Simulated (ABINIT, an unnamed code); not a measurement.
## Iridium: vibrational entropy S against temperature, fitted and tested on a withheld row

The database entry behind the starting cell differs from later determinations by our own check (0.1 to 0.3 % short, probably kX units), so it need not match the best structure at ambient conditions.

System: Iridium, 1 Ir in the cell, space group Fm-3m. Cell as run: a = 2.737, b = 2.737, c = 2.737 Å, angles 60.0, 60.0, 60.0°, 1 atoms.

Method: DFT PBE, scalar-relativistic, plane waves, PseudoDojo norm-conserving pseudopotentials (ABINIT 10.8.3). Settings shared by all rows: cutoff 30 Ha, 16×16×16 k-mesh, nonlocal form Legendre, Gaussian occupations, smearing width 0.01 Ha, 4×4×4 q-mesh, DOS mesh 20×20×20. The base run prints -0.87 GPa, mostly the error of a finite basis; the relaxation, with a smoothed and higher cutoff, had brought the cell to rest. These are harmonic frequencies at zero temperature: anharmonic shifts and linewidths and thermal expansion are left out. Spin-orbit coupling is left out, which can matter for the heavy elements here. Electron-phonon sums were run after this but are left out, since no second program bore their λ out within 30 %; a λ that a log prints is not taken as a result. The cutoff lies under the value recommended for these files.

Harmonic thermodynamic functions per atom, summed over the density of states scaled to three modes an atom; melting is ignored.

Results; the value marked ? is withheld:

```
temperature (K)  vibrational entropy S (J/mol-atom/K)
              0                                  0.00
             50                                  3.19
            100                                 12.55
            200                                 27.08
            300                                 36.62
            400                                 43.60
            500                                 49.07
            600                                 53.57
            700                                     ?
            800                                 60.69
            900                                 63.62
           1000                                 66.23
```

**Question.** What vibrational entropy S should the row at temperature = 700 K hold? Fit a suitable law to the other rows.

**Law.** At high temperature the harmonic entropy is S = 3R [ln(T/θ₀) + 1] + b/T², with kθ₀ the geometric mean of ħω, so S − 3R ln T is a straight line in 1/T² (3R = 24.943 J/(mol K), T in K). Only rows from 300 K up are used. In symbols, S − 3R ln T = c0 + c1 (10⁴/T²), with vibrational entropy S in J/mol-atom/K.

**Fit.** Least squares on 7 rows: the means are 0.0399084 for 10⁴/T² and -105.944 for S − 3R ln T; the sums about the means are Sxx = 0.00797109 and Sxy = 0.0329755. So c1 = Sxy/Sxx = 4.1369 and c0 = -105.944 − c1 × 0.0399084 = -106.109.

```
temperature (K)    10⁴/T²  S − 3R ln T  computed     fit  computed − fit
            300   0.11111    -105.6517     36.62  36.622          -0.002
            400    0.0625    -105.8475     43.60  43.597           0.003
            500      0.04    -105.9435     49.07  49.070           0.000
            600  0.027778    -105.9912     53.57  53.567           0.003
            800  0.015625    -106.0469     60.69  60.693          -0.003
            900  0.012346    -106.0549     63.62  63.617           0.003
           1000      0.01    -106.0729     66.23  66.235          -0.005
```

The intercept is 3R (1 − ln θ₀), so θ₀ = exp(1 − c0/3R) = 191 K, or 133 cm⁻¹.

**Prediction.** At temperature = 700 K, 10⁴/T² = 0.020408, the fit gives S − 3R ln T = -106.0246, so the law predicts 57.382 J/mol-atom/K. The computed value is 57.38 J/mol-atom/K, within one unit of its last digit of the prediction. The row lies between fitted rows, so this is an interpolation.

Measured cost of this study's runs, whether or not they are used above (ABINIT, PBE, Ir, 1 atom, k-mesh 16×16×16, cutoff 30 Ha), on shared hosts:

| run | q-mesh | hardware | wall time |
| --- | --- | --- | --- |
| single point | – | 16 MPI ranks of Arm Neoverse V1 | 7 s |
| phonons by linear response | 4×4×4 | 16 MPI ranks of Arm Neoverse V1 | 29 min |
| phonon density of states | 4×4×4 | 1 thread of Arm Neoverse V1 | 0.68 s |

Each time is that of one step. Some steps read the files of earlier runs, which need not all be listed here.

[Host names and launcher messages were left out of these logs when they were recorded.]

[Logs are printed without paths, hosts, clocks, repeated set-up lines and the standing remarks that a program may print on its own settings, such as how far it seeks lower states.]

[Hosts, paths, dates, database ids (printed as entryN), source tags and the programs' standing remarks are cut or masked in the printed files.]
